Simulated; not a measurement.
# Collinear magnetic orders of LiCu2O2, part 2 of 5

Wanted: the moments of LiCu2O2 and the energy of each order that was tried.

Plane-wave spin-polarised DFT; first run at PBEsol with U = 6 eV on Cu d; each input names its own settings.

So far, largest site moment (μB): step 2 (order 1, typed as ferro ++++++++) 0.579.

**3. Start 2: antiferro ++−−+−+−**

Level of this step: PBEsol with U = 6 eV on Cu d; plane-wave spin-polarised DFT, collinear, default PAW files, self-consistent single point.

Now an order with opposed moments, at the same cutoff and smearing.

The shells start from the occupation matrices of the lowest run so far, in the hope that the orders share one orbital state.

input.yaml

```yaml
crystal:
  lattice:
    - [5.66531787, 0.0, 0.0]
    - [0.0, 2.84846908, 0.0]
    - [0.0, 0.0, 12.35734477]
  atoms:
    - { symbol: Li, position: [0.87084595, 0.75, 0.42806636] }
    - { symbol: Li, position: [0.12915405, 0.25, 0.57193364] }
    - { symbol: Li, position: [0.37084595, 0.75, 0.07193364] }
    - { symbol: Li, position: [0.62915405, 0.25, 0.92806636] }
    - { symbol: Cu, position: [0.62130295, 0.25, 0.59739208], spin: 1.0 }
    - { symbol: Cu, position: [0.12130295, 0.25, 0.90260792], spin: 1.0 }
    - { symbol: Cu, position: [0.87869705, 0.75, 0.09739208], spin: -1.0 }
    - { symbol: Cu, position: [0.62125199, 0.25, 0.24327919], spin: -1.0 }
    - { symbol: Cu, position: [0.37874801, 0.75, 0.75672081], spin: 1.0 }
    - { symbol: Cu, position: [0.12125199, 0.25, 0.25672081], spin: -1.0 }
    - { symbol: Cu, position: [0.87874801, 0.75, 0.74327919], spin: 1.0 }
    - { symbol: Cu, position: [0.37869705, 0.75, 0.40260792], spin: -1.0 }
    - { symbol: O, position: [0.38283404, 0.75, 0.60700474] }
    - { symbol: O, position: [0.11716596, 0.25, 0.10700474] }
    - { symbol: O, position: [0.88283404, 0.75, 0.89299526] }
    - { symbol: O, position: [0.63619375, 0.25, 0.0924948] }
    - { symbol: O, position: [0.36380625, 0.75, 0.9075052] }
    - { symbol: O, position: [0.13619375, 0.25, 0.4075052] }
    - { symbol: O, position: [0.61716596, 0.25, 0.39299526] }
    - { symbol: O, position: [0.86380625, 0.75, 0.5924948] }
magnetization:
  spin_polarized: true
kpoints:
  mp_grid: { grid: [6, 12, 4] }
hamiltonian:
  xc: pbesol
  hubbard:
    occupation_matrices:
      a4_more:
        matrix:
          - [0.9803, 0.0022, 0.0, -0.001, 0.0]
          - [0.0022, 0.9977, 0.0, 0.0001, 0.0]
          - [0.0, 0.0, 0.998, 0.0, -0.0001]
          - [-0.001, 0.0001, 0.0, 0.9979, 0.0]
          - [0.0, 0.0, -0.0001, 0.0, 0.9947]
      a4_less:
        matrix:
          - [0.9771, 0.0026, 0.0, -0.0011, 0.0]
          - [0.0026, 0.9977, 0.0, 0.0001, 0.0]
          - [0.0, 0.0, 0.9954, 0.0, -0.037]
          - [-0.0011, 0.0001, 0.0, 0.9979, 0.0]
          - [0.0, 0.0, -0.037, 0.0, 0.4657]
      a5_more:
        matrix:
          - [0.9803, -0.0022, 0.0, -0.001, 0.0]
          - [-0.0022, 0.9977, 0.0, -0.0001, 0.0]
          - [0.0, 0.0, 0.998, 0.0, 0.0001]
          - [-0.001, -0.0001, 0.0, 0.9979, 0.0]
          - [0.0, 0.0, 0.0001, 0.0, 0.9947]
      a5_less:
        matrix:
          - [0.9771, -0.0026, 0.0, -0.0011, 0.0]
          - [-0.0026, 0.9977, 0.0, -0.0001, 0.0]
          - [0.0, 0.0, 0.9954, 0.0, 0.037]
          - [-0.0011, -0.0001, 0.0, 0.9979, 0.0]
          - [0.0, 0.0, 0.037, 0.0, 0.4657]
      a6_more:
        matrix:
          - [0.9803, -0.0022, 0.0, -0.001, 0.0]
          - [-0.0022, 0.9977, 0.0, -0.0001, 0.0]
          - [0.0, 0.0, 0.998, 0.0, 0.0001]
          - [-0.001, -0.0001, 0.0, 0.9979, 0.0]
          - [0.0, 0.0, 0.0001, 0.0, 0.9947]
      a6_less:
        matrix:
          - [0.9771, -0.0026, 0.0, -0.0011, 0.0]
          - [-0.0026, 0.9977, 0.0, -0.0001, 0.0]
          - [0.0, 0.0, 0.9954, 0.0, 0.037]
          - [-0.0011, -0.0001, 0.0, 0.9979, 0.0]
          - [0.0, 0.0, 0.037, 0.0, 0.4657]
      a7_more:
        matrix:
          - [0.9003, -0.0024, 0.0, -0.0003, 0.0]
          - [-0.0024, 0.9979, 0.0, -0.0001, 0.0]
          - [0.0, 0.0, 0.9979, 0.0, -0.0005]
          - [-0.0003, -0.0001, 0.0, 0.9951, 0.0]
          - [0.0, 0.0, -0.0005, 0.0, 0.9951]
      a7_less:
        matrix:
          - [0.8951, -0.0087, 0.0, -0.0006, 0.0]
          - [-0.0087, 0.9924, 0.0, -0.0003, 0.0]
          - [0.0, 0.0, 0.9929, 0.0, 0.0006]
          - [-0.0006, -0.0003, 0.0, 0.995, 0.0]
          - [0.0, 0.0, 0.0006, 0.0, 0.9949]
      a8_more:
        matrix:
          - [0.9003, -0.0024, 0.0, -0.0003, 0.0]
          - [-0.0024, 0.9979, 0.0, -0.0001, 0.0]
          - [0.0, 0.0, 0.9979, 0.0, -0.0005]
          - [-0.0003, -0.0001, 0.0, 0.9951, 0.0]
          - [0.0, 0.0, -0.0005, 0.0, 0.9951]
      a8_less:
        matrix:
          - [0.8951, -0.0087, 0.0, -0.0006, 0.0]
          - [-0.0087, 0.9924, 0.0, -0.0003, 0.0]
          - [0.0, 0.0, 0.9929, 0.0, 0.0006]
          - [-0.0006, -0.0003, 0.0, 0.995, 0.0]
          - [0.0, 0.0, 0.0006, 0.0, 0.9949]
      a9_more:
        matrix:
          - [0.9003, 0.0024, 0.0, -0.0003, 0.0]
          - [0.0024, 0.9979, 0.0, 0.0001, 0.0]
          - [0.0, 0.0, 0.9979, 0.0, 0.0005]
          - [-0.0003, 0.0001, 0.0, 0.9951, 0.0]
          - [0.0, 0.0, 0.0005, 0.0, 0.9951]
      a9_less:
        matrix:
          - [0.8951, 0.0087, 0.0, -0.0006, 0.0]
          - [0.0087, 0.9924, 0.0, 0.0003, 0.0]
          - [0.0, 0.0, 0.9929, 0.0, -0.0006]
          - [-0.0006, 0.0003, 0.0, 0.995, 0.0]
          - [0.0, 0.0, -0.0006, 0.0, 0.9949]
      a10_more:
        matrix:
          - [0.9003, 0.0024, 0.0, -0.0003, 0.0]
          - [0.0024, 0.9979, 0.0, 0.0001, 0.0]
          - [0.0, 0.0, 0.9979, 0.0, 0.0005]
          - [-0.0003, 0.0001, 0.0, 0.9951, 0.0]
          - [0.0, 0.0, 0.0005, 0.0, 0.9951]
      a10_less:
        matrix:
          - [0.8951, 0.0087, 0.0, -0.0006, 0.0]
          - [0.0087, 0.9924, 0.0, 0.0003, 0.0]
          - [0.0, 0.0, 0.9929, 0.0, -0.0006]
          - [-0.0006, 0.0003, 0.0, 0.995, 0.0]
          - [0.0, 0.0, -0.0006, 0.0, 0.9949]
      a11_more:
        matrix:
          - [0.9803, 0.0022, 0.0, -0.001, 0.0]
          - [0.0022, 0.9977, 0.0, 0.0001, 0.0]
          - [0.0, 0.0, 0.998, 0.0, -0.0001]
          - [-0.001, 0.0001, 0.0, 0.9979, 0.0]
          - [0.0, 0.0, -0.0001, 0.0, 0.9947]
      a11_less:
        matrix:
          - [0.9771, 0.0026, 0.0, -0.0011, 0.0]
          - [0.0026, 0.9977, 0.0, 0.0001, 0.0]
          - [0.0, 0.0, 0.9954, 0.0, -0.037]
          - [-0.0011, 0.0001, 0.0, 0.9979, 0.0]
          - [0.0, 0.0, -0.037, 0.0, 0.4657]
    sites:
      - { site: 4, l: d, u_eff: 6.0, starting_ns: [{ spin: up, occupation_matrix: a4_more }, { spin: down, occupation_matrix: a4_less }] }
      - { site: 5, l: d, u_eff: 6.0, starting_ns: [{ spin: up, occupation_matrix: a5_more }, { spin: down, occupation_matrix: a5_less }] }
      - { site: 6, l: d, u_eff: 6.0, starting_ns: [{ spin: up, occupation_matrix: a6_less }, { spin: down, occupation_matrix: a6_more }] }
      - { site: 7, l: d, u_eff: 6.0, starting_ns: [{ spin: up, occupation_matrix: a7_less }, { spin: down, occupation_matrix: a7_more }] }
      - { site: 8, l: d, u_eff: 6.0, starting_ns: [{ spin: up, occupation_matrix: a8_more }, { spin: down, occupation_matrix: a8_less }] }
      - { site: 9, l: d, u_eff: 6.0, starting_ns: [{ spin: up, occupation_matrix: a9_less }, { spin: down, occupation_matrix: a9_more }] }
      - { site: 10, l: d, u_eff: 6.0, starting_ns: [{ spin: up, occupation_matrix: a10_more }, { spin: down, occupation_matrix: a10_less }] }
      - { site: 11, l: d, u_eff: 6.0, starting_ns: [{ spin: up, occupation_matrix: a11_less }, { spin: down, occupation_matrix: a11_more }] }
scf:
  occupations: { method: fermi_dirac, width: 0.05 }
  lower_state_search: "off"
checkpoint:
  write: ground.run
  compress: false
  write_wavefunctions: false
  write_every: 100000
```

The run is started by

```console
$ dft run input.yaml --threads 32 --pin off --max-ram 92160MiB --backend cuda --events-out ev --progress --plain --runs-dir out --max-vram 78GiB
```

Numbers of over 12 decimals in the logs are rounded to 6 here.

The program printed:

```text
[...]
GPU FFT provider: cuFFT
GPU libraries: cuBLAS 13.8.1, cuFFT 12.4.0, cuSOLVER 12.3.2
[...]
Crystal: 20 atoms, lattice volume = 199.416 Å³
Basis set: ecut = 420 eV, 3927 PW (Γ)
Bands: 132, of which v1, the nominal top of the filled ones, is band 106 counted from 1 (105 counted from 0)
Symmetry: 4 space group operations
[...]
k-points: 84 of 288 (time reversal used)
[...]
Starting moments: Σ|m| = 8 μB on 8 of 20 sites
Starting magnetic order: antiferromagnet; an inversion exchanges its spin sublattices: spin-degenerate at every k-point
[...]
GPU buffer pool allocated for 72000 grid points (all kernels)
[...]
SCF iter   1: F=—  HF=-58001.866668 eV  |F-HF|=—  |Δ(HF+E_count)|=         —  Δρ=8.49e-2 (↑8.49e-2 ↓8.49e-2)  dr2=1.82e1  dr2_m=9.07e0  M=0.000 μB ∫|m|=4.258 μB  β_m=0.30  ethr=3.10e-3  ⟨swp⟩=5.7  Hψ=74158  notcnv=0  defer=305
[...]
spin=Collinear: Resta preconditioning applied to the charge; magnetization (m = ρ↑ − ρ↓) channel mixes plain (no charge-response kernel on spin).
SCF iter   2: F=—  HF=-57999.944865 eV  |F-HF|=—  |Δ(HF+E_count)|=    1.92e0  Δρ=5.29e-2 (↑5.29e-2 ↓5.29e-2)  dr2=3.80e0  dr2_m=4.42e0  M=-0.000 μB ∫|m|=4.358 μB  β_m=0.30  ethr=3.10e-3  ⟨swp⟩=2.2  Hψ=36008  notcnv=0  defer=2854
[...]
SCF iter  16: F=-58000.618484 eV  HF=-58000.618484 eV  |F-HF|=5.10e-8  |Δ(HF+E_count)|=   4.78e-9  Δρ=2.91e-6 (↑2.91e-6 ↓2.91e-6)  dr2=6.39e-8  dr2_m=1.60e-9  M=-0.000 μB ∫|m|=4.360 μB  ethr=4.72e-11  ⟨swp⟩=2.1  Hψ=40666  notcnv=0
SCF 1 converged in 16 iterations: F = -58000.618484 eV  dr2 = 6.39e-8
[...]
SCF converged after 16 iterations
Magnetization: -0.0000 μB (106.0000 up, 106.0000 down)
Absolute magnetization: 4.3112 μB (∫|ρ↑−ρ↓|, with the PAW one-centre terms)
[...]
Per-site moments (μB) at R_I (Å): [(-0.00741383, 0.838320), (0.00741383, 0.838320), (-0.00741383, 0.838320), (0.00741383, 0.838320), (0.579107, 0.811248), (0.579107, 0.811248), (-0.579108, 0.811248), (-0.020557, 0.763223), (0.020557, 0.763223), (-0.020557, 0.763223), (0.020557, 0.763223), (-0.579108, 0.811248), (0.186327, 0.763223), (-0.186327, 0.763223), (0.186327, 0.763223), (-0.178670, 0.769402), (0.178670, 0.769402), (-0.178670, 0.769402), (-0.186327, 0.763223), (0.178670, 0.769402)]
Free energy (F): -58000.618484 eV
[...]
Internal energy: -58000.618468 eV  (E = F + TS)
E sigma→0 (E₀):  -58000.618476 eV
Entropy (-TS):   -0.000015 eV (-0.001 meV/atom)
Fermi energy:    10.090110 eV
[...]
--- Specified on-site occupations, and those of the state reported ---
  electrons in the specified blocks: 76.6360 specified, 76.6507 found
  site 5 (l=d) ↓: largest change of an orbital's occupation 0.0007; electrons 4.4338 specified, 4.4352 found; spectral distance 0.0008
[...]
site 11 (l=d) ↑: largest change of an orbital's occupation 0.0007; electrons 4.4338 specified, 4.4352 found; spectral distance 0.0008
[...]
and 8 further, of a largest change up to 0.0005
Occupation matrices written to <dir>
```

Wall time 6.4 s (1 × NVIDIA GB200 with 32 threads of Arm Neoverse V2, shared host); peak memory 1.7 GiB.

Site moment by atom:

| atom | site moment (μB) |
| --- | --- |
| Li1 | -0.007 |
| Li2 | 0.007 |
| Li3 | -0.007 |
| Li4 | 0.007 |
| Cu5 | 0.579 |
| Cu6 | 0.579 |
| Cu7 | -0.579 |
| Cu8 | -0.021 |
| Cu9 | 0.021 |
| Cu10 | -0.021 |
| Cu11 | 0.021 |
| Cu12 | -0.579 |
| O13 | 0.186 |
| O14 | -0.186 |
| O15 | 0.186 |
| O16 | -0.179 |
| O17 | 0.179 |
| O18 | -0.179 |
| O19 | -0.186 |
| O20 | 0.179 |

The run ends antiferromagnetic, with moments up to 0.579 μB; some typed moments fell under 0.15 μB, 0.127 meV an atom below the first run in free energy.

**4. Start 3: antiferro +−−+−+−+**

The density is converged from the given moments; the state reached depends on that start.

The shells start from the occupation matrices of the lowest run so far, in the hope that the orders share one orbital state.

input.yaml

```yaml
crystal:
  lattice:
    - [5.66531787, 0.0, 0.0]
    - [0.0, 2.84846908, 0.0]
    - [0.0, 0.0, 12.35734477]
  atoms:
    - { symbol: Li, position: [0.87084595, 0.75, 0.42806636] }
    - { symbol: Li, position: [0.12915405, 0.25, 0.57193364] }
    - { symbol: Li, position: [0.37084595, 0.75, 0.07193364] }
    - { symbol: Li, position: [0.62915405, 0.25, 0.92806636] }
    - { symbol: Cu, position: [0.62130295, 0.25, 0.59739208], spin: 1.0 }
    - { symbol: Cu, position: [0.12130295, 0.25, 0.90260792], spin: -1.0 }
    - { symbol: Cu, position: [0.87869705, 0.75, 0.09739208], spin: -1.0 }
    - { symbol: Cu, position: [0.62125199, 0.25, 0.24327919], spin: 1.0 }
    - { symbol: Cu, position: [0.37874801, 0.75, 0.75672081], spin: -1.0 }
    - { symbol: Cu, position: [0.12125199, 0.25, 0.25672081], spin: 1.0 }
    - { symbol: Cu, position: [0.87874801, 0.75, 0.74327919], spin: -1.0 }
    - { symbol: Cu, position: [0.37869705, 0.75, 0.40260792], spin: 1.0 }
    - { symbol: O, position: [0.38283404, 0.75, 0.60700474] }
    - { symbol: O, position: [0.11716596, 0.25, 0.10700474] }
    - { symbol: O, position: [0.88283404, 0.75, 0.89299526] }
    - { symbol: O, position: [0.63619375, 0.25, 0.0924948] }
    - { symbol: O, position: [0.36380625, 0.75, 0.9075052] }
    - { symbol: O, position: [0.13619375, 0.25, 0.4075052] }
    - { symbol: O, position: [0.61716596, 0.25, 0.39299526] }
    - { symbol: O, position: [0.86380625, 0.75, 0.5924948] }
magnetization:
  spin_polarized: true
kpoints:
  mp_grid: { grid: [6, 12, 4] }
hamiltonian:
  xc: pbesol
  hubbard:
    occupation_matrices:
      a4_more:
        matrix:
          - [0.9804, 0.0022, 0.0, -0.0009, 0.0]
          - [0.0022, 0.9977, 0.0, 0.0001, 0.0]
          - [0.0, 0.0, 0.998, 0.0, -0.0001]
          - [-0.0009, 0.0001, 0.0, 0.9979, 0.0]
          - [0.0, 0.0, -0.0001, 0.0, 0.9946]
      a4_less:
        matrix:
          - [0.977, 0.0026, 0.0, -0.0012, 0.0]
          - [0.0026, 0.9977, 0.0, 0.0001, 0.0]
          - [0.0, 0.0, 0.9955, 0.0, -0.0367]
          - [-0.0012, 0.0001, 0.0, 0.9979, 0.0]
          - [0.0, 0.0, -0.0367, 0.0, 0.4659]
      a5_more:
        matrix:
          - [0.9804, -0.0022, 0.0, -0.0009, 0.0]
          - [-0.0022, 0.9977, 0.0, -0.0001, 0.0]
          - [0.0, 0.0, 0.998, 0.0, 0.0001]
          - [-0.0009, -0.0001, 0.0, 0.9979, 0.0]
          - [0.0, 0.0, 0.0001, 0.0, 0.9946]
      a5_less:
        matrix:
          - [0.977, -0.0026, 0.0, -0.0012, 0.0]
          - [-0.0026, 0.9977, 0.0, -0.0001, 0.0]
          - [0.0, 0.0, 0.9955, 0.0, 0.0367]
          - [-0.0012, -0.0001, 0.0, 0.9979, 0.0]
          - [0.0, 0.0, 0.0367, 0.0, 0.4659]
      a6_more:
        matrix:
          - [0.9804, -0.0022, 0.0, -0.0009, 0.0]
          - [-0.0022, 0.9977, 0.0, -0.0001, 0.0]
          - [0.0, 0.0, 0.998, 0.0, 0.0001]
          - [-0.0009, -0.0001, 0.0, 0.9979, 0.0]
          - [0.0, 0.0, 0.0001, 0.0, 0.9946]
      a6_less:
        matrix:
          - [0.977, -0.0026, 0.0, -0.0012, 0.0]
          - [-0.0026, 0.9977, 0.0, -0.0001, 0.0]
          - [0.0, 0.0, 0.9955, 0.0, 0.0367]
          - [-0.0012, -0.0001, 0.0, 0.9979, 0.0]
          - [0.0, 0.0, 0.0367, 0.0, 0.4659]
      a7_more:
        matrix:
          - [0.9002, -0.0024, 0.0, -0.0003, 0.0]
          - [-0.0024, 0.9979, 0.0, -0.0001, 0.0]
          - [0.0, 0.0, 0.9979, 0.0, -0.0005]
          - [-0.0003, -0.0001, 0.0, 0.9951, 0.0]
          - [0.0, 0.0, -0.0005, 0.0, 0.9951]
      a7_less:
        matrix:
          - [0.8951, -0.0087, 0.0, -0.0006, 0.0]
          - [-0.0087, 0.9925, 0.0, -0.0003, 0.0]
          - [0.0, 0.0, 0.9929, 0.0, 0.0006]
          - [-0.0006, -0.0003, 0.0, 0.995, 0.0]
          - [0.0, 0.0, 0.0006, 0.0, 0.9949]
      a8_more:
        matrix:
          - [0.9002, -0.0024, 0.0, -0.0003, 0.0]
          - [-0.0024, 0.9979, 0.0, -0.0001, 0.0]
          - [0.0, 0.0, 0.9979, 0.0, -0.0005]
          - [-0.0003, -0.0001, 0.0, 0.9951, 0.0]
          - [0.0, 0.0, -0.0005, 0.0, 0.9951]
      a8_less:
        matrix:
          - [0.8951, -0.0087, 0.0, -0.0006, 0.0]
          - [-0.0087, 0.9925, 0.0, -0.0003, 0.0]
          - [0.0, 0.0, 0.9929, 0.0, 0.0006]
          - [-0.0006, -0.0003, 0.0, 0.995, 0.0]
          - [0.0, 0.0, 0.0006, 0.0, 0.9949]
      a9_more:
        matrix:
          - [0.9002, 0.0024, 0.0, -0.0003, 0.0]
          - [0.0024, 0.9979, 0.0, 0.0001, 0.0]
          - [0.0, 0.0, 0.9979, 0.0, 0.0005]
          - [-0.0003, 0.0001, 0.0, 0.9951, 0.0]
          - [0.0, 0.0, 0.0005, 0.0, 0.9951]
      a9_less:
        matrix:
          - [0.8951, 0.0087, 0.0, -0.0006, 0.0]
          - [0.0087, 0.9925, 0.0, 0.0003, 0.0]
          - [0.0, 0.0, 0.9929, 0.0, -0.0006]
          - [-0.0006, 0.0003, 0.0, 0.995, 0.0]
          - [0.0, 0.0, -0.0006, 0.0, 0.9949]
      a10_more:
        matrix:
          - [0.9002, 0.0024, 0.0, -0.0003, 0.0]
          - [0.0024, 0.9979, 0.0, 0.0001, 0.0]
          - [0.0, 0.0, 0.9979, 0.0, 0.0005]
          - [-0.0003, 0.0001, 0.0, 0.9951, 0.0]
          - [0.0, 0.0, 0.0005, 0.0, 0.9951]
      a10_less:
        matrix:
          - [0.8951, 0.0087, 0.0, -0.0006, 0.0]
          - [0.0087, 0.9925, 0.0, 0.0003, 0.0]
          - [0.0, 0.0, 0.9929, 0.0, -0.0006]
          - [-0.0006, 0.0003, 0.0, 0.995, 0.0]
          - [0.0, 0.0, -0.0006, 0.0, 0.9949]
      a11_more:
        matrix:
          - [0.9804, 0.0022, 0.0, -0.0009, 0.0]
          - [0.0022, 0.9977, 0.0, 0.0001, 0.0]
          - [0.0, 0.0, 0.998, 0.0, -0.0001]
          - [-0.0009, 0.0001, 0.0, 0.9979, 0.0]
          - [0.0, 0.0, -0.0001, 0.0, 0.9946]
      a11_less:
        matrix:
          - [0.977, 0.0026, 0.0, -0.0012, 0.0]
          - [0.0026, 0.9977, 0.0, 0.0001, 0.0]
          - [0.0, 0.0, 0.9955, 0.0, -0.0367]
          - [-0.0012, 0.0001, 0.0, 0.9979, 0.0]
          - [0.0, 0.0, -0.0367, 0.0, 0.4659]
    sites:
      - { site: 4, l: d, u_eff: 6.0, starting_ns: [{ spin: up, occupation_matrix: a4_more }, { spin: down, occupation_matrix: a4_less }] }
      - { site: 5, l: d, u_eff: 6.0, starting_ns: [{ spin: up, occupation_matrix: a5_less }, { spin: down, occupation_matrix: a5_more }] }
      - { site: 6, l: d, u_eff: 6.0, starting_ns: [{ spin: up, occupation_matrix: a6_less }, { spin: down, occupation_matrix: a6_more }] }
      - { site: 7, l: d, u_eff: 6.0, starting_ns: [{ spin: up, occupation_matrix: a7_more }, { spin: down, occupation_matrix: a7_less }] }
      - { site: 8, l: d, u_eff: 6.0, starting_ns: [{ spin: up, occupation_matrix: a8_less }, { spin: down, occupation_matrix: a8_more }] }
      - { site: 9, l: d, u_eff: 6.0, starting_ns: [{ spin: up, occupation_matrix: a9_more }, { spin: down, occupation_matrix: a9_less }] }
      - { site: 10, l: d, u_eff: 6.0, starting_ns: [{ spin: up, occupation_matrix: a10_less }, { spin: down, occupation_matrix: a10_more }] }
      - { site: 11, l: d, u_eff: 6.0, starting_ns: [{ spin: up, occupation_matrix: a11_more }, { spin: down, occupation_matrix: a11_less }] }
scf:
  occupations: { method: fermi_dirac, width: 0.05 }
  lower_state_search: "off"
checkpoint:
  write: ground.run
  compress: false
  write_wavefunctions: false
  write_every: 100000
```

The program printed:

```text
[...]
GPU FFT provider: cuFFT
GPU libraries: cuBLAS 13.8.1, cuFFT 12.4.0, cuSOLVER 12.3.2
[...]
Crystal: 20 atoms, lattice volume = 199.416 Å³
Basis set: ecut = 420 eV, 3927 PW (Γ)
Bands: 132, of which v1, the nominal top of the filled ones, is band 106 counted from 1 (105 counted from 0)
Symmetry: 2 space group operations
[...]
Free energy (F): -58000.618277 eV
[...]
Internal energy: -58000.618268 eV  (E = F + TS)
E sigma→0 (E₀):  -58000.618273 eV
Entropy (-TS):   -0.000009 eV (-0.000 meV/atom)
Fermi energy:    10.016748 eV
[...]
--- Specified on-site occupations, and those of the state reported ---
  electrons in the specified blocks: 76.6368 specified, 76.6511 found
[...]
and 8 further, of a largest change up to 0.0007
Occupation matrices written to <dir>
[key lines of the parts left out:]
SCF converged after 17 iterations
Magnetization: 0.0000 μB (106.0000 up, 106.0000 down)
```

It took 8.8 s on 1 × NVIDIA GB200 with 32 threads; peak memory 1.7 GiB; 2.4 min of CPU time.

Site moment by atom:

| atom | site moment (μB) |
| --- | --- |
| Li1 | 0.007 |
| Li2 | 0.007 |
| Li3 | -0.007 |
| Li4 | -0.007 |
| Cu5 | 0.579 |
| Cu6 | -0.579 |
| Cu7 | -0.579 |
| Cu8 | 0.001 |
| Cu9 | 0.001 |
| Cu10 | -0.001 |
| Cu11 | -0.001 |
| Cu12 | 0.579 |
| O13 | 0.186 |
| O14 | -0.186 |
| O15 | -0.186 |
| O16 | -0.181 |
| O17 | -0.181 |
| O18 | 0.181 |
| O19 | 0.186 |
| O20 | 0.181 |

The run ends antiferromagnetic, with moments up to 0.579 μB; some typed moments fell under 0.15 μB, 0.117 meV an atom below the first run in free energy.

(Part 2 of 5 ends here.)

[Logs and program files are shortened in this print: banners, set-up blocks, solver, clock and traceback lines can be left out without a mark of their own.]

[Logs are printed without paths, hosts, clocks, repeated set-up lines and the standing remarks that a program may print on its own settings, such as how far it seeks lower states.]

[Hosts, paths, dates, database ids (printed as entryN), source tags and the programs' standing remarks are cut or masked in the printed files.]

[Where a cell is said to come from a database of computed structures, the database is the Materials Project.]
